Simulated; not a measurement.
# Bands by layer and vacuum level of the (100) face of hcp Mg (8-atom slab), part 2 of 3

Wanted: the bands by layer, the work function or ionisation potential, and valence spectra of the (100) face of hcp Mg (8-atom slab).

DFT, PBEsol, plane-wave PAW, default files, scalar-relativistic.

So far, work function, upper face (eV): step 3 (relaxing the atoms) 3.70.

## Step 4: Bands by layer

This is the main run. States are solved along the surface zone's path and weighed by where they lie along the normal, since photoemission sees the top layers.

Input file input.yaml:

```yaml
crystal:
  lattice:
    - [3.2093, 0.0, 0.0]
    - [0.0, 5.2103, 0.0]
    - [0.0, 0.0, 24.1908962041]
  atoms:
    - { symbol: Mg, position: [0.75, 0.75, 0.7076110909] }
    - { symbol: Mg, position: [0.75, 0.25, 0.6344860743] }
    - { symbol: Mg, position: [0.25, 0.75, 0.5954135746] }
    - { symbol: Mg, position: [0.25, 0.25, 0.519148631] }
    - { symbol: Mg, position: [0.75, 0.75, 0.480851369] }
    - { symbol: Mg, position: [0.75, 0.25, 0.4045864254] }
    - { symbol: Mg, position: [0.25, 0.75, 0.3655139257] }
    - { symbol: Mg, position: [0.25, 0.25, 0.2923889091] }
kpoints:
  mp_grid: { grid: [12, 8, 1] }
scf:
  occupations: { method: fermi_dirac, width: 0.05 }
  n_extra_bands: 13
hamiltonian:
  xc: pbesol
  pseudopotentials: { kind: paw }
output:
  forces: true
  write_potential: true
  volumetric_format: []
  efg: { contact_densities: true }
  dos:
    projected: true
    de: 0.05
    e_range: [-30, 12]
    method: { smearing: { sigma: 0.15, scheme: gaussian } }
  eigenstates:
    kpoints:
      - [0.5, 0.0, 0.0]
      - [0.46428571, 0.0, 0.0]
      - [0.42857143, 0.0, 0.0]
      - [0.39285714, 0.0, 0.0]
      - [0.35714286, 0.0, 0.0]
      - [0.32142857, 0.0, 0.0]
      # [... 40 more points ...]
      - [0.5, 0.1, 0.0]
      - [0.5, 0.05, 0.0]
    e_range: [-8.0, 4.0]
    unfold:
      supercell_matrix: [[1, 0, 0], [0, 1, 0], [0, 0, 1]]
      layers:
        axis: 3
        edges: [0.127038, 0.38505, 0.407338, 0.592662, 0.614949, 0.872962]
```

Command:

```
$ dft run input.yaml --threads 4 --pin off --max-ram 8192MiB --backend cpu --events-out ev --progress --plain --runs-dir out
```

Numbers of over 12 decimals in the logs are rounded to 6 here.

Log:

```text
[...]
Crystal: 8 atoms, lattice volume = 404.506 Å³
Basis set: ecut = 420 eV, 7971 PW (Γ), exchange–correlation on 48×72×324 points (8 copies of the dense FFT grid, shifted against one another)
Bands: 53, of which v1, the nominal top of the filled ones, is band 40 counted from 1 (39 counted from 0)
Symmetry: 8 space group operations
[...]
k-points: 35 of 96
[...]
SCF iter   1: F=—  HF=-15294.383396 eV  |F-HF|=—  |Δ(HF+E_count)|=         —  Δρ=1.50e-3  dr2=2.33e-2  ethr=1.77e-3  ⟨swp⟩=12.2  Hψ=9366  notcnv=0  defer=46
[...]
SCF iter   7: F=-15294.378671 eV  HF=-15294.378671 eV  |F-HF|=1.42e-9  |Δ(HF+E_count)|=   1.71e-8  Δρ=8.11e-7  dr2=5.51e-9  ethr=1.25e-10  ⟨swp⟩=19.7  Hψ=12474  notcnv=0
SCF 1 converged in 7 iterations: F = -15294.378671 eV  dr2 = 5.51e-9
[...]
SCF converged after 7 iterations
Free energy (F): -15294.378671 eV
[...]
Internal energy: -15294.341461 eV  (E = F + TS)
E sigma→0 (E₀):  -15294.360066 eV
Entropy (-TS):   -0.037210 eV (-4.651 meV/atom)
Fermi energy:    0.626907 eV
[...]
--- Forces (eV/Å), atoms counted from 1 ---
  atom   1  Mg     0.00000000     0.00000000    -0.01237365
  atom   2  Mg    -0.00000000     0.00000000    -0.00610161
  atom   3  Mg     0.00000000     0.00000000    -0.01911187
  atom   4  Mg     0.00000000     0.00000000    -0.01962566
  atom   5  Mg     0.00000000     0.00000000     0.01962566
  atom   6  Mg     0.00000000     0.00000000     0.01911187
  atom   7  Mg    -0.00000000     0.00000000     0.00610161
  atom   8  Mg     0.00000000     0.00000000     0.01237365
  max |Σ_I F_I| component: 1.51e-28 eV/Å
[...]
atom   1  Mg V_zz =    -0.825108   η = 0.1045   by run symmetry: allowed
            electrostatic potential = -1092.990521 V   contact ρ = 7768.574855 e/Å³
  atom   2  Mg V_zz =    +0.720842   η = 0.4780   by run symmetry: allowed
            electrostatic potential = -1093.318880 V   contact ρ = 7766.827572 e/Å³
  atom   3  Mg V_zz =    +0.069181   η = 0.3635   by run symmetry: allowed
            electrostatic potential = -1093.498322 V   contact ρ = 7766.517608 e/Å³
  atom   4  Mg V_zz =    -0.216703   η = 0.2728   by run symmetry: allowed
            electrostatic potential = -1093.470422 V   contact ρ = 7766.446621 e/Å³
  atom   5  Mg V_zz =    -0.216703   η = 0.2728   by run symmetry: allowed
            electrostatic potential = -1093.470422 V   contact ρ = 7766.446621 e/Å³
  atom   6  Mg V_zz =    +0.069181   η = 0.3635   by run symmetry: allowed
            electrostatic potential = -1093.498322 V   contact ρ = 7766.517608 e/Å³
  atom   7  Mg V_zz =    +0.720842   η = 0.4780   by run symmetry: allowed
            electrostatic potential = -1093.318880 V   contact ρ = 7766.827572 e/Å³
  atom   8  Mg V_zz =    -0.825108   η = 0.1045   by run symmetry: allowed
            electrostatic potential = -1092.990521 V   contact ρ = 7768.574855 e/Å³
--- Band table (eV; the first three rows and the last of 35) ---
  k-point 0: bands = [... 36 lower, -1.0791, -0.7956, -0.3277, -0.0909, 0.4048, 0.5402, 1.0718, 1.8394, ... 9 higher]
  k-point 1: bands = [... 36 lower, -1.8036, -1.2329, -0.7874, 0.1915, 0.4511, 0.8590, 1.4239, 1.7634, ... 9 higher]
  k-point 2: bands = [... 36 lower, -2.2531, -2.1442, -0.7819, -0.7184, 0.5745, 0.6483, 2.3547, 2.3696, ... 9 higher]
  k-point 34: bands = [... 36 lower, -0.5574, -0.5574, -0.1657, -0.1657, 0.7312, 0.7312, 0.9941, 0.9941, ... 9 higher]
```

Run time: 22 s. Hardware: 4 threads of AMD EPYC 7B13 (Zen 3), shared host; peak memory 1.2 GiB; 87 s of CPU time.

Numbers from this step:

| Item | Value |
| --- | --- |
| free energy | -15294.3787 eV |
| energy at zero smearing | -15294.3601 eV |
| smearing term TS | 0.03721 eV |
| Fermi energy | 0.6269 eV |
| share of occupied states in no projected shell | 0.2475 of the occupied states in the window |
| DOS at the Fermi level | 4.422 states/eV/cell |
| work function, upper face | 3.675 eV |
| work function, lower face | 3.675 eV |

A(k,E), total over k along the path and E. Zero: Fermi level.

Values in eV⁻¹, 12 rows by 16 columns, each cell a mean:
```
4.80 2.63 2.59 2.17 2.09 2.20 1.92 1.44 1.46 0.75 2.97 1.93 2.98 3.02 2.55 4.39
3.27 3.06 2.62 2.14 1.88 2.04 2.39 1.44 1.58 1.80 2.31 2.94 2.98 2.93 2.99 3.76
2.17 2.98 2.86 1.73 1.82 1.88 0.71 0.76 0.59 0.38 1.62 3.18 2.16 2.38 3.15 1.79
1.51 3.04 2.91 2.65 2.59 2.35 1.73 1.27 1.55 1.82 1.39 2.89 3.20 3.15 2.62 1.79
1.64 1.47 1.87 2.64 2.49 1.49 1.24 1.32 0.83 1.32 1.51 1.78 3.67 3.32 2.08 1.85
1.78 0.92 0.66 1.05 1.71 1.81 1.29 1.57 1.81 1.04 1.21 1.72 3.69 2.78 1.89 1.37
1.79 0.84 0.70 0.94 0.71 1.34 1.76 1.04 0.91 1.73 1.54 2.29 0.71 1.40 2.21 2.63
1.00 0.87 0.88 0.38 0.57 0.61 1.34 1.59 1.50 1.36 2.30 1.09 0.12 0.14 0.28 0.51
0.19 1.11 0.78 0.94 0.97 0.98 1.13 2.03 2.21 2.47 1.27 0.13 0.06 0.06 0.08 0.09
0.05 0.39 1.17 1.01 0.83 0.90 1.11 1.51 1.69 0.67 0.12 0.05 0.04 0.04 0.04 0.04
0.03 0.05 0.35 1.00 1.17 1.12 0.91 0.27 0.13 0.08 0.05 0.03 0.03 0.03 0.03 0.03
0.02 0.03 0.05 0.11 0.19 0.16 0.09 0.05 0.05 0.04 0.03 0.02 0.02 0.02 0.02 0.02
```
Columns: k along the path (Å⁻¹) from 0 to 3.16 (not evenly spaced); rows upwards: E (eV) from -7.7 to 3.18.

A(k,E), top over k along the path and E. Zero: Fermi level.

Ten even steps from '_' (0.00 eV⁻¹) to '@' (1.43 eV⁻¹), each cell a mean:
```
@@##++**======++++**++======++**++::..++%%::++@@@@##==**@@@@
##**====****--::--..==--::....______..++==--**====******==##
==++******++------====**==::....::==++==++**++##**++%%**##++
++**%%##====****++**==----==++**++--....++##++++**++--====**
::====++++==--::--::--..__......______::====##::::==++==--..
----++******======----::..________..--++--##==****++####++==
::--====--==********==++++----::==**==..--++**####**==::::::
::--::------======--==..::--++++--....==--..##**####==......
==::::__::--::::----::--::::......::++--..--==##++==++****++
--::::..__..--==----======::==++++++::__::----++**==::....::
----__....____....::--..::----::..____--==::==------++++----
--..::__..::..______..::::..______..====::==::__..::::::--==
::::..::__..::::::::::--==::----==++--..==::________..::::::
__......::______..........----==::..::++--..________________
__..::....::..________..----::..::==++::..__________________
____..::....::--::::----::::==++++--::..____________________
______..::..____....____..::::::::::..______________________
________..::::........::::......____________________________
__________......::::........________________________________
______________..........____________________________________
____________________________________________________________
____________________________________________________________
```
Columns: k along the path (Å⁻¹) from 0 to 3.16 (not evenly spaced); rows upwards: E (eV) from -7.7 to 3.18.

A(k,E), middle over k along the path and E. Zero: Fermi level.

Ten even steps from '_' (0.01 eV⁻¹) to '@' (2.61 eV⁻¹), each cell a mean:
```
@@##--==----::::..::....::::......__..====..::----==::::**@@
++++--::::--::......::..::____________==::::::::::::::--::++
**----::::::..::::::..--::..______::::==----::==--::==--++##
++++==----::::::::::::--::::::::::..__..++==----==--..::==++
..==--::==::........::::________________----==....--======..
::::****==--::::::::--..____________..::::++::======++##==--
..::--##++------------::::........::..__::++--======++::....
..::::--==++==--::--::__......::..____::::..++::--++--..____
::..--__..====++++::........______..::..__::++++++++--------
..::::..__..::====--........::::--::..__..::--@@##--........
..--__....______..::::__........______::::..==****----::::..
--....__....________::::....________::::..::++..::**++--::::
==......____........::==--::::::----::..::++..______::++****
::..__....____________::::::::::..__..--==--____________....
__::..____..____________--::..__..::--====__________________
____::..____..............----------++==____________________
____..::..________________::====****::______________________
______..::....________....::----::__________________________
________..--............::::________________________________
____________::--------::..__________________________________
____________________________________________________________
____________________________________________________________
```
Columns: k along the path (Å⁻¹) from 0 to 3.16 (not evenly spaced); rows upwards: E (eV) from -7.7 to 3.18.

Peaks of A(k,E) at the labelled points: for each region the eleven nearest the zero at most, each over 6 % of that point's highest, and the highest may be left out; weight and spread sum the levels within three half widths or 0.3 eV, so near peaks share levels. Peaks of the spectral function, the first 40 of 98 rows:

| point | weight on | E (eV) | A (1/eV) | weight near the peak | rms spread of levels (eV) |
| --- | --- | --- | --- | --- | --- |
| X | total | -3.02 | 4.451 | 2 | 0 |
| X | total | -2.3 | 4.519 | 2 | 0 |
| X | total | -1.12 | 4.425 | 2 | 0 |
| X | total | 0.3 | 4.463 | 2 | 0 |
| X | total | 1.54 | 5.095 | 4 | 0.193 |
| X | total | 1.92 | 5.271 | 4 | 0.193 |
| X | total | 2.58 | 5.862 | 6 | 0.182 |
| X | total | 2.94 | 8.584 | 6 | 0.182 |
| X | top | -3.02 | 0.544 | 0.226 | 0 |
| X | top | -2.3 | 1.284 | 0.581 | 0 |
| X | top | -1.12 | 1.428 | 0.651 | 0 |
| X | top | 0.3 | 1.317 | 0.594 | 0 |
| X | top | 1.54 | 1.409 | 0.834 | 0.175 |
| X | top | 1.9 | 0.8 | 0.834 | 0.175 |
| X | top | 2.58 | 1.599 | 1.495 | 0.199 |
| X | top | 2.98 | 2.009 | 1.495 | 0.199 |
| X | middle | -3.04 | 2.846 | 1.318 | 0 |
| X | middle | -2.3 | 1.226 | 0.508 | 0 |
| X | middle | -1.12 | 1.432 | 0.643 | 0 |
| X | middle | 0.3 | 1.575 | 0.703 | 0 |
| X | middle | 1.56 | 1.699 | 1.863 | 0.179 |
| X | middle | 1.92 | 3.047 | 1.863 | 0.179 |
| X | middle | 2.92 | 3.999 | 2.382 | 0.149 |
| Γ | total | -1.68 | 2.84 | 2 | 0.142 |
| Γ | total | -1.44 | 2.999 | 2 | 0.142 |
| Γ | total | -0.94 | 3.261 | 2 | 0.118 |
| Γ | total | -0.74 | 3.281 | 2 | 0.118 |
| Γ | total | -0.16 | 3.994 | 2 | 0.068 |
| Γ | total | 0.44 | 2.645 | 1 | 0 |
| Γ | total | 1.26 | 3.269 | 2 | 0.1 |
| Γ | total | 1.38 | 3.279 | 2 | 0.1 |
| Γ | total | 2.02 | 2.556 | 1 | 0 |
| Γ | total | 2.7 | 2.738 | 2 | 0.194 |
| Γ | total | 3.1 | 3.04 | 4 | 0.326 |
| Γ | top | -3.18 | 0.65 | 0.292 | 0 |
| Γ | top | -1.7 | 0.82 | 0.449 | 0.123 |
| Γ | top | -0.72 | 0.824 | 0.381 | 0.101 |
| Γ | top | -0.18 | 1.285 | 0.651 | 0.067 |
| Γ | top | 0.44 | 0.829 | 0.316 | 0 |
| Γ | top | 1.26 | 1.122 | 0.697 | 0.1 |

The DOS has structure finer than the step of the table below, so its rows give means over 0.5 eV, whole bins alone (the curve runs from -8.47 to 3.52 eV). Peaks (eV: height): total -4.17: 2.77, -2.77: 3.61, -1.07: 4.43, 0.33: 5.55, 1.93: 5.94; Mg 3s -4.97: 1.77, -4.17: 2.67, -2.77: 3.12, -1.98: 2.68, -1.27: 2.60, -0.38: 1.90, 0.33: 1.70; Mg 3p* 0.33: 3.85, 0.82: 3.53, 1.93: 5.25.

* holds the states left over by the projection beside any projected weight of its own. DOS against E, zero at the Fermi level; means over each step; values in states/eV/cell:

| E (eV) | total | Mg 3s | Mg 3p* |
| --- | --- | --- | --- |
| -7.5 | 0 | 0 | 0 |
| -7.0 | 0.0129 | 0.0129 | 2.7e-5 |
| -6.5 | 0.495 | 0.494 | 0.00123 |
| -6.0 | 0.873 | 0.868 | 0.00428 |
| -5.5 | 1.40 | 1.39 | 0.0123 |
| -5.0 | 1.52 | 1.50 | 0.0232 |
| -4.5 | 1.91 | 1.86 | 0.0536 |
| -4.0 | 2.12 | 2.03 | 0.0897 |
| -3.5 | 2.19 | 2.04 | 0.153 |
| -3.0 | 2.97 | 2.63 | 0.339 |
| -2.5 | 2.60 | 2.16 | 0.438 |
| -2.0 | 2.98 | 2.28 | 0.702 |
| -1.5 | 3.31 | 2.31 | 0.999 |
| -1.0 | 3.88 | 2.26 | 1.62 |
| -0.5 | 3.56 | 1.53 | 2.03 |
| 0.0 | 4.49 | 1.40 | 3.10 |
| 0.5 | 4.44 | 1.27 | 3.18 |
| 1.0 | 3.30 | 0.718 | 2.58 |
| 1.5 | 4.95 | 0.924 | 4.03 |
| 2.0 | 5.43 | 0.696 | 4.74 |
| 2.5 | 4.36 | 0.533 | 3.82 |
| 3.0 | 5.23 | 0.418 | 4.81 |

This run's widths, added to any smearing of the DOS itself: Gaussian 0.15 eV, Lorentzian 0.1 eV. The intensity by binding energy, zero at the Fermi level; values in % of the maximum within 13 eV:

| binding energy (eV) | 21.2 eV | 100 eV | 1486.7 eV | 5414.7 eV |
| --- | --- | --- | --- | --- |
| -1.0 | 1.04 | 1.15 | 0.949 | 0.921 |
| -0.5 | 2.25 | 2.60 | 1.99 | 1.91 |
| 0.0 | 34.6 | 44.0 | 28.3 | 26.5 |
| 0.5 | 67.6 | 79.1 | 59.1 | 56.6 |
| 1.0 | 90.1 | 96.3 | 84.0 | 82.1 |
| 1.5 | 83.8 | 85.1 | 80.7 | 79.8 |
| 2.0 | 86.2 | 84.0 | 84.8 | 84.3 |
| 2.5 | 74.3 | 71.7 | 73.7 | 73.5 |
| 3.0 | 91.4 | 85.9 | 91.8 | 91.9 |
| 3.5 | 72.6 | 65.0 | 74.3 | 74.7 |
| 4.0 | 68.7 | 61.3 | 70.5 | 71.0 |
| 4.5 | 62.0 | 54.7 | 63.9 | 64.4 |
| 5.0 | 53.3 | 45.8 | 55.5 | 56.0 |
| 5.5 | 46.4 | 39.8 | 48.4 | 48.9 |
| 6.0 | 26.1 | 21.8 | 27.5 | 27.8 |
| 6.5 | 17.7 | 14.5 | 18.7 | 18.9 |
| 7.0 | 1.53 | 1.31 | 1.60 | 1.61 |
| 7.5 | 0.668 | 0.588 | 0.687 | 0.692 |
| 8.0 | 0.439 | 0.393 | 0.449 | 0.452 |

Maxima picked by a test of local sharpness, so broad peaks and shoulders can be missing; peaks within 0.45 eV of a curve's cut are left out. Valence peaks, by row:

| photon energy (eV) | binding energy (eV) | height (% of the maximum within 13 eV) | main shell | its share (%) |
| --- | --- | --- | --- | --- |
| 21.2 | 6.15 | 25.31 | Mg 3s | 99.84 |
| 21.2 | 5.45 | 47.12 | Mg 3s | 99.74 |
| 21.2 | 4.95 | 54.95 | Mg 3s | 99.6 |
| 21.2 | 4.2 | 82.21 | Mg 3s | 99.19 |
| 21.2 | 3.55 | 73.07 | Mg 3s | 98.48 |
| 21.2 | 2.8 | 100 | Mg 3s | 96.96 |
| 21.2 | 1.95 | 88.45 | Mg 3s | 94.01 |
| 21.2 | 1.65 | 85.53 | Mg 3s | 92.76 |
| 21.2 | 1.15 | 94.92 | Mg 3s | 88.7 |
| 21.2 | 0.4 | 73.6 | Mg 3s | 78.51 |
| 100 | 5.45 | 40.4 | Mg 3s | 99.33 |
| 100 | 4.95 | 47.2 | Mg 3s | 98.97 |
| 100 | 4.2 | 72.92 | Mg 3s | 97.96 |
| 100 | 3.5 | 65.42 | Mg 3s | 96.05 |
| 100 | 2.8 | 94.98 | Mg 3s | 92.89 |
| 100 | 1.95 | 86.36 | Mg 3s | 86.36 |
| 100 | 1.65 | 85.67 | Mg 3s | 83.92 |
| 100 | 1.1 | 100 | Mg 3s | 74.73 |
| 100 | 0.35 | 88.06 | Mg 3s | 58.33 |
| 1487 | 6.15 | 26.71 | Mg 3s | 99.96 |
| 1487 | 5.45 | 49.07 | Mg 3s | 99.93 |
| 1487 | 4.95 | 57.17 | Mg 3s | 99.89 |
| 1487 | 4.2 | 84.6 | Mg 3s | 99.77 |
| 1487 | 3.55 | 74.87 | Mg 3s | 99.57 |
| 1487 | 2.8 | 100 | Mg 3s | 99.13 |
| 1487 | 1.95 | 86.94 | Mg 3s | 98.24 |
| 1487 | 1.65 | 83 | Mg 3s | 97.85 |
| 1487 | 1.2 | 89.6 | Mg 3s | 96.79 |
| 1487 | 0.4 | 63.83 | Mg 3s | 92.86 |
| 5415 | 6.15 | 27.08 | Mg 3s | 99.99 |
| 5415 | 5.45 | 49.6 | Mg 3s | 99.98 |
| 5415 | 4.95 | 57.77 | Mg 3s | 99.97 |
| 5415 | 4.2 | 85.26 | Mg 3s | 99.94 |
| 5415 | 3.55 | 75.36 | Mg 3s | 99.89 |
| 5415 | 2.8 | 100 | Mg 3s | 99.77 |
| 5415 | 1.95 | 86.47 | Mg 3s | 99.53 |
| 5415 | 1.7 | 82.3 | Mg 3s | 99.44 |
| 5415 | 1.2 | 88.09 | Mg 3s | 99.13 |
| 5415 | 0.4 | 60.92 | Mg 3s | 98 |

From the Fermi level. The planar mean, electrostatic potential by z:

| z (Å) | planar mean, electrostatic potential (eV) |
| --- | --- |
| 0.0 | 3.68 |
| 0.5 | 3.68 |
| 1.0 | 3.68 |
| 1.5 | 3.68 |
| 2.0 | 3.67 |
| 2.5 | 3.67 |
| 3.0 | 3.67 |
| 3.5 | 3.67 |
| 4.0 | 3.65 |
| 4.5 | 3.59 |
| 5.0 | 3.44 |
| 5.5 | 3.02 |
| 6.0 | 1.95 |
| 6.5 | -0.688 |
| 7.0 | -4.80 |
| 7.5 | -2.56 |
| 8.0 | -0.633 |
| 8.5 | -3.85 |
| 9.0 | -6.58 |
| 9.5 | -6.38 |
| 10.0 | -5.03 |
| 10.5 | -0.680 |
| 11.0 | -1.12 |
| 11.5 | -5.75 |
| 12.0 | -6.41 |
| 12.5 | -6.58 |
| 13.0 | -2.70 |
| 13.5 | -0.269 |
| 14.0 | -3.08 |
| 14.5 | -6.58 |
| 15.0 | -6.29 |
| 15.5 | -5.60 |
| 16.0 | -1.21 |
| 16.5 | -1.23 |
| 17.0 | -4.73 |
| 17.5 | -2.51 |
| 18.0 | 1.24 |
| 18.5 | 2.72 |
| 19.0 | 3.32 |
| 19.5 | 3.55 |
| 20.0 | 3.63 |
| 20.5 | 3.66 |
| 21.0 | 3.67 |
| 21.5 | 3.67 |
| 22.0 | 3.67 |
| 22.5 | 3.68 |
| 23.0 | 3.68 |
| 23.5 | 3.68 |
| 24.0 | 3.68 |

Shapes are the site's partial DOS without matrix elements, which overweights lines from ligand s bands. Intensity, Mg L2,3 against emission energy less the core level's binding energy, zero at the Fermi level; read off at these points:

| emission energy less the core level's binding energy (eV) | intensity, Mg L2,3 (% of the unpolarised maximum) |
| --- | --- |
| -8.000 | 0.00716 |
| -7.750 | 0.0303 |
| -7.500 | 0.208 |
| -7.250 | 1.13 |
| -7.000 | 4.11 |
| -6.750 | 10.3 |
| -6.500 | 18.9 |
| -6.250 | 28.1 |
| -6.000 | 37.3 |
| -5.750 | 46.2 |
| -5.500 | 53.1 |
| -5.250 | 57.7 |
| -5.000 | 62.1 |
| -4.750 | 68.3 |
| -4.500 | 76.4 |
| -4.250 | 82.3 |
| -4.000 | 82.9 |
| -3.750 | 82.2 |
| -3.500 | 85.4 |
| -3.250 | 92.5 |
| -3.000 | 98.9 |
| -2.875 | 100.0 |
| -2.750 | 98.9 |
| -2.500 | 93.5 |
| -2.250 | 90.0 |
| -2.000 | 91.4 |
| -1.750 | 94.0 |
| -1.500 | 95.0 |
| -1.250 | 92.8 |
| -1.000 | 85.2 |
| -0.750 | 73.9 |
| -0.500 | 62.7 |
| -0.250 | 49.4 |
| 0.000 | 31.5 |
| 0.250 | 14.4 |
| 0.500 | 4.42 |
| 0.750 | 0.876 |
| 1.000 | 0.119 |
| 1.250 | 0.0168 |

(Continued in part 3 of 3.)

[Logs are printed without paths, hosts, clocks, repeated set-up lines and the standing remarks that a program may print on its own settings, such as how far it seeks lower states.]

[Hosts, paths, dates, database ids (printed as entryN), source tags and the programs' standing remarks are cut or masked in the printed files.]

[Maps of the electrostatic potential energy from the program leave out the sawtooth potential of an applied field or a dipole correction, so their vacuum need not be flat; work functions include it.]
